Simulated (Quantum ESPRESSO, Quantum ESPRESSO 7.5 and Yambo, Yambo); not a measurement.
# TlBr (Pm-3m): G0W0 with Yambo, start to end

Wanted: ground state, empty states, screening and self-energy for TlBr (Pm-3m).

Program: Quantum ESPRESSO 7.5 and Yambo 5.3.0. Level of theory: PBE and many-body steps on it, plane waves. Results are calculated unless marked as measured.

Report form: the programs' logs are mostly left out.

## (1) The starting structure

Symmetry: Pm-3m, No. 221, cubic system. The conventional cell has a = 3.980 Å, b = 3.980 Å, c = 3.980 Å, α = 90.00°, β = 90.00°, γ = 90.00°. Tl has 8 Br at 3.45 Å nearest. Nearest to Br lie 8 Tl at 3.45 Å. Farther neighbours and most contacts between anions are not listed.

The cell and positions come from the Crystallography Open Database and are kept as given unless a step says otherwise. Spin-orbit coupling is left out unless a step names it.

## (2) Ground state

This step: Quantum ESPRESSO 7.5; DFT, PBE, plane waves, norm-conserving pseudopotentials.

The ground-state density comes first.

The input, pw.in:

```
&control
  calculation = 'scf'
  prefix = 'x'
  outdir = 'o'
  pseudo_dir = 'pseudo'
/
&system
  ibrav = 0
  nat = 2
  ntyp = 2
  ecutwfc = 76.0
  nbnd = 24
  force_symmorphic = .true.
/
&electrons
  conv_thr = 1e-10
  electron_maxstep = 80
  mixing_beta = 0.5
/
ATOMIC_SPECIES
  Tl 204.38 Tl.upf
  Br 79.904 Br.upf
CELL_PARAMETERS angstrom
  3.9800000000 0.0000000000 0.0000000000
  0.0000000000 3.9800000000 0.0000000000
  0.0000000000 0.0000000000 3.9800000000
ATOMIC_POSITIONS crystal
  Tl 0.0000000000 0.0000000000 0.0000000000
  Br 0.5000000000 0.5000000000 0.5000000000
K_POINTS automatic
  6 6 6 0 0 0
```

Launch:

```
$ OMP_NUM_THREADS=1 mpirun -n 4 pw.x -nk 4 -in pw.in > pw.out
```

Run time: 8.1 s. Hardware: 4 MPI ranks of Arm Neoverse V2, shared host; peak memory 0.31 GiB; 32 s of CPU time.

Numbers from this step:

```
total energy               : -8884.3762 eV
gap                        : 1.864 eV
k of the valence top       : 0, 0, -0.5
k of the conduction bottom : 0, 0, -0.5
least direct gap           : 1.864 eV
```

The gap is direct, at (0.000, 0.000, -0.500).

## (3) Bands along the symmetry lines

Levels along a band path, at the cheap level, show where the edges lie and whether the meshes to come will hold them.

The input, pw.in:

```
&control
  calculation = 'bands'
  prefix = 'x'
  outdir = 'o'
  pseudo_dir = 'pseudo'
/
&system
  ibrav = 0
  nat = 2
  ntyp = 2
  ecutwfc = 76.0
  nbnd = 25
  force_symmorphic = .true.
/
&electrons
  conv_thr = 1e-9
  electron_maxstep = 80
  diago_full_acc = .true.
  diago_thr_init = 5e-6
/
ATOMIC_SPECIES
  Tl 204.38 Tl.upf
  Br 79.904 Br.upf
CELL_PARAMETERS angstrom
  3.9800000000 0.0000000000 0.0000000000
  0.0000000000 3.9800000000 0.0000000000
  0.0000000000 0.0000000000 3.9800000000
ATOMIC_POSITIONS crystal
  Tl 0.0000000000 0.0000000000 0.0000000000
  Br 0.5000000000 0.5000000000 0.5000000000
K_POINTS crystal
  50
  0.00000000 0.00000000 0.00000000 1
  0.00000000 0.06250000 0.00000000 1
  0.00000000 0.12500000 0.00000000 1
  0.00000000 0.18750000 0.00000000 1
  0.00000000 0.25000000 0.00000000 1
  0.00000000 0.31250000 0.00000000 1
  0.00000000 0.37500000 0.00000000 1
  0.00000000 0.43750000 0.00000000 1
  0.00000000 0.50000000 0.00000000 1
  0.06250000 0.50000000 0.00000000 1
  0.12500000 0.50000000 0.00000000 1
  0.18750000 0.50000000 0.00000000 1
  0.25000000 0.50000000 0.00000000 1
  0.31250000 0.50000000 0.00000000 1
  0.37500000 0.50000000 0.00000000 1
  0.43750000 0.50000000 0.00000000 1
  0.50000000 0.50000000 0.00000000 1
  0.43750000 0.43750000 0.00000000 1
  0.37500000 0.37500000 0.00000000 1
  0.31250000 0.31250000 0.00000000 1
  0.25000000 0.25000000 0.00000000 1
  0.18750000 0.18750000 0.00000000 1
  0.12500000 0.12500000 0.00000000 1
  0.06250000 0.06250000 0.00000000 1
  0.00000000 0.00000000 0.00000000 1
  0.06250000 0.06250000 0.06250000 1
  0.12500000 0.12500000 0.12500000 1
  0.18750000 0.18750000 0.18750000 1
  0.25000000 0.25000000 0.25000000 1
  0.31250000 0.31250000 0.31250000 1
  0.37500000 0.37500000 0.37500000 1
  0.43750000 0.43750000 0.43750000 1
  0.50000000 0.50000000 0.50000000 1
  0.43750000 0.50000000 0.43750000 1
  0.37500000 0.50000000 0.37500000 1
  0.31250000 0.50000000 0.31250000 1
  0.25000000 0.50000000 0.25000000 1
  0.18750000 0.50000000 0.18750000 1
  0.12500000 0.50000000 0.12500000 1
  0.06250000 0.50000000 0.06250000 1
  0.00000000 0.50000000 0.00000000 1
  0.50000000 0.50000000 0.50000000 1
  0.50000000 0.50000000 0.43750000 1
  0.50000000 0.50000000 0.37500000 1
  0.50000000 0.50000000 0.31250000 1
  0.50000000 0.50000000 0.25000000 1
  0.50000000 0.50000000 0.18750000 1
  0.50000000 0.50000000 0.12500000 1
  0.50000000 0.50000000 0.06250000 1
  0.50000000 0.50000000 0.00000000 1
```

Run time: 5.2 s. Hardware: 4 MPI ranks; peak memory 0.26 GiB.

Numbers from this step:

```
gap                        : 1.864 eV
k of the valence top       : 0, 0.5, 0
k of the conduction bottom : 0, 0.5, 0
least direct gap           : 1.864 eV
```

The gap is 1.864 eV, as in the run before at this level.

The electronic bands at the labelled points (eV, zero at the top of the highest filled band):

| point | band 16 | band 17 | band 18 | band 19 | band 20 | band 21 | band 22 | band 23 |
| --- | --- | --- | --- | --- | --- | --- | --- | --- |
| Γ | -4.65 | -1.30 | -1.30 | -1.30 | 7.02 | 7.02 | 7.23 | 7.23 |
| halfway | -5.10 | -1.06 | -1.06 | -0.92 | 4.08 | 6.49 | 6.49 | 7.40 |
| X | -5.53 | -0.80 | -0.80 | 0.00 | 1.86 | 5.77 | 5.77 | 8.02 |
| halfway | -5.00 | -2.09 | -1.12 | -0.76 | 3.40 | 5.12 | 6.40 | 8.68 |
| M | -3.75 | -2.92 | -2.92 | -0.72 | 4.87 | 4.87 | 7.39 | 7.70 |
| halfway | -4.98 | -2.18 | -0.92 | -0.37 | 3.63 | 5.45 | 6.50 | 8.65 |
| Γ | -4.65 | -1.30 | -1.30 | -1.30 | 7.02 | 7.02 | 7.23 | 7.23 |
| halfway | -4.73 | -1.84 | -1.84 | -0.57 | 4.46 | 4.46 | 4.92 | 9.99 |
| R | -2.75 | -1.92 | -1.92 | -1.92 | 2.15 | 2.15 | 2.15 | 12.81 |
| halfway | -4.47 | -2.06 | -1.43 | -1.39 | 3.49 | 3.65 | 5.83 | 9.77 |
| X | -5.53 | -0.80 | -0.80 | 0.00 | 1.86 | 5.77 | 5.77 | 8.02 |
| jump to R | -2.75 | -1.92 | -1.92 | -1.92 | 2.15 | 2.15 | 2.15 | 12.81 |
| halfway | -3.34 | -2.49 | -2.49 | -1.38 | 3.42 | 3.42 | 4.13 | 9.71 |
| M | -3.75 | -2.92 | -2.92 | -0.72 | 4.87 | 4.87 | 7.39 | 7.70 |

## (4) Empty states on the mesh, 4×4×4 mesh, 162 bands

The sums over transitions need many empty states on a uniform mesh; this step solves for them.

The input, pw.in:

```
&control
  calculation = 'nscf'
  prefix = 'x'
  outdir = 'o'
  pseudo_dir = 'pseudo'
/
&system
  ibrav = 0
  nat = 2
  ntyp = 2
  ecutwfc = 76.0
  nbnd = 162
  force_symmorphic = .true.
/
&electrons
  conv_thr = 1e-9
  electron_maxstep = 80
  diago_full_acc = .true.
  diago_thr_init = 5e-6
/
ATOMIC_SPECIES
  Tl 204.38 Tl.upf
  Br 79.904 Br.upf
CELL_PARAMETERS angstrom
  3.9800000000 0.0000000000 0.0000000000
  0.0000000000 3.9800000000 0.0000000000
  0.0000000000 0.0000000000 3.9800000000
ATOMIC_POSITIONS crystal
  Tl 0.0000000000 0.0000000000 0.0000000000
  Br 0.5000000000 0.5000000000 0.5000000000
K_POINTS automatic
  4 4 4 0 0 0
```

Elapsed: 18 s, on 4 MPI ranks; peak memory 0.47 GiB.

This step gave:

```
gap                                                           : 1.864 eV
k of the valence top                                          : 0, 0, -0.5
k of the conduction bottom                                    : 0, 0, -0.5
least direct gap                                              : 1.864 eV
k points computed                                             : 10
lowest point of the top converged band, above the valence top : 91.5119 eV
```

On this mesh the gap is 1.864 eV.

## (5) Conversion and set-up

This step: Yambo 5.3.0; conversion and set-up on PBE, plane waves, norm-conserving pseudopotentials.

The states are converted to the many-body program's format and the q mesh is built.

Launch:

```
$ (cd o/x.save; p2y > p2y.log; mv SAVE ../..); yambo > setup.log
```

## (6) Screening and self-energy, 4×4×4 mesh, 162 bands, screening to 163.3 eV

Now the one-shot GW correction: screening in the RPA, then the self-energy of the levels asked for.

This step: G0W0 on PBE, plane waves, norm-conserving pseudopotentials.

The input, gw1.in:

```
HF_and_locXC
gw0
dyson
ppa
em1d
rim_cut
RandQpts= 1000000
RandGvec= 1 RL
EXXRLvcs= 76 Ry
VXCRLvcs= 304 Ry
Chimod= "HARTREE"
% BndsRnXp
 1 | 162 |
%
NGsBlkXp= 12 Ry
% LongDrXp
 1 | 1 | 1 |
%
% GbndRnge
 1 | 162 |
%
DysSolver= "n"
ExtendOut
PPAPntXp= 27.21138 eV
% QPkrange
 3 | 3 | 18 | 21 |
 1 | 1 | 18 | 21 |
%
```

Launch:

```
$ OMP_NUM_THREADS=1 mpirun -n 4 yambo -F gw1.in -J gw1 -C gw1 > gw1.log
```

Numbers from this step:

* G0W0 gap on the points computed: 3.448 eV
* starting gap on the mesh: 1.864 eV
* k of the valence top: 0, 0, -0.5
* k of the conduction bottom: 0, 0, -0.5
* least direct G0W0 gap on the computed points: 3.448 eV
* Z at the valence top: 0.8088
* Z at the conduction bottom: 0.8331

The gap on the mesh goes from 1.86 eV to 3.45 eV, a correction of +1.58 eV.

Limits: finite bands, cutoff and mesh; no spin-orbit coupling; coarse k mesh. v1 is the top filled band, c1 the lowest empty one. Levels before and after the correction, in eV, zero at the valence-band top of each column:

|  | conduction bottom | valence top |
| --- | --- | --- |
| Kohn-Sham | 1.86 | 0.00 |
| G0W0 | 3.45 | 0.00 |

|  | level | energy (eV) |
| --- | --- | --- |
| Kohn-Sham | (0 0 -0.5) v2 | -0.801 |
| Kohn-Sham | (0 0 -0.5) v1 | 0.000 |
| Kohn-Sham | (0 0 -0.5) c1 | 1.864 |
| Kohn-Sham | (0 0 -0.5) c2 | 5.773 |
| G0W0 | (0 0 -0.5) v2 | -1.139 |
| G0W0 | (0 0 -0.5) v1 | 0.000 |
| G0W0 | (0 0 -0.5) c1 | 3.448 |
| G0W0 | (0 0 -0.5) c2 | 7.784 |

## (7) Where the time went

Times are wall times on the hardware named with each run, good to a factor of about two.

| step | time | memory (GiB) |
| --- | --- | --- |
| ground state | 8.1 s | 0.31 |
| bands along the symmetry lines | 5.2 s | 0.26 |
| empty states on the mesh | 18 s | 0.47 |

## (8) Results

```yaml
pbe_gap: 1.86 eV, direct
g0w0_gap_on_the_mesh: 3.45 eV
gw_settings: 4×4×4 mesh, 162 bands, screening to 163.3 eV, Godby-Needs plasmon pole
known_limits: not at the basis limit; no spin-orbit coupling; coarse k mesh
```

G0W0 moves the gap on the mesh from 1.86 eV to 3.45 eV (+1.58 eV), with Z of 0.81 and 0.83 at the edges. Only 2 of the mesh's irreducible points were corrected, so a valley elsewhere could overtake. The dearest step here is «screening and self-energy». Bands and cutoff are finite, so the gap is not at the basis limit. The miss can reach some tenths of an eV and take either sign; the mesh is an error of its own. In the G0W0 run levels were corrected at 2 k points alone, so a gap called «on the mesh» is the least over those, and an edge elsewhere would be missed. The 4×4×4 mesh is coarse for this cell, which bears on the long-range parts of exchange and screening. Where an edge is built on 6p states of lead, bismuth or thallium, scalar-relativistic gaps usually stand too wide, by a few tenths to over one eV. The many-body steps are scalar-relativistic: spin-orbit coupling is not in them.

[Paths, hosts, dates, memory and timing lines, banners, echoed tables and standing remarks are left out of the program output.]

[Logs are printed without paths, hosts, clocks, repeated set-up lines and the standing remarks that a program may print on its own settings, such as how far it seeks lower states.]

[Runs of the session that timed out or met a known fault of the program may be left out.]

[Hosts, paths, dates, database ids (printed as entryN), source tags and the programs' standing remarks are cut or masked in the printed files.]
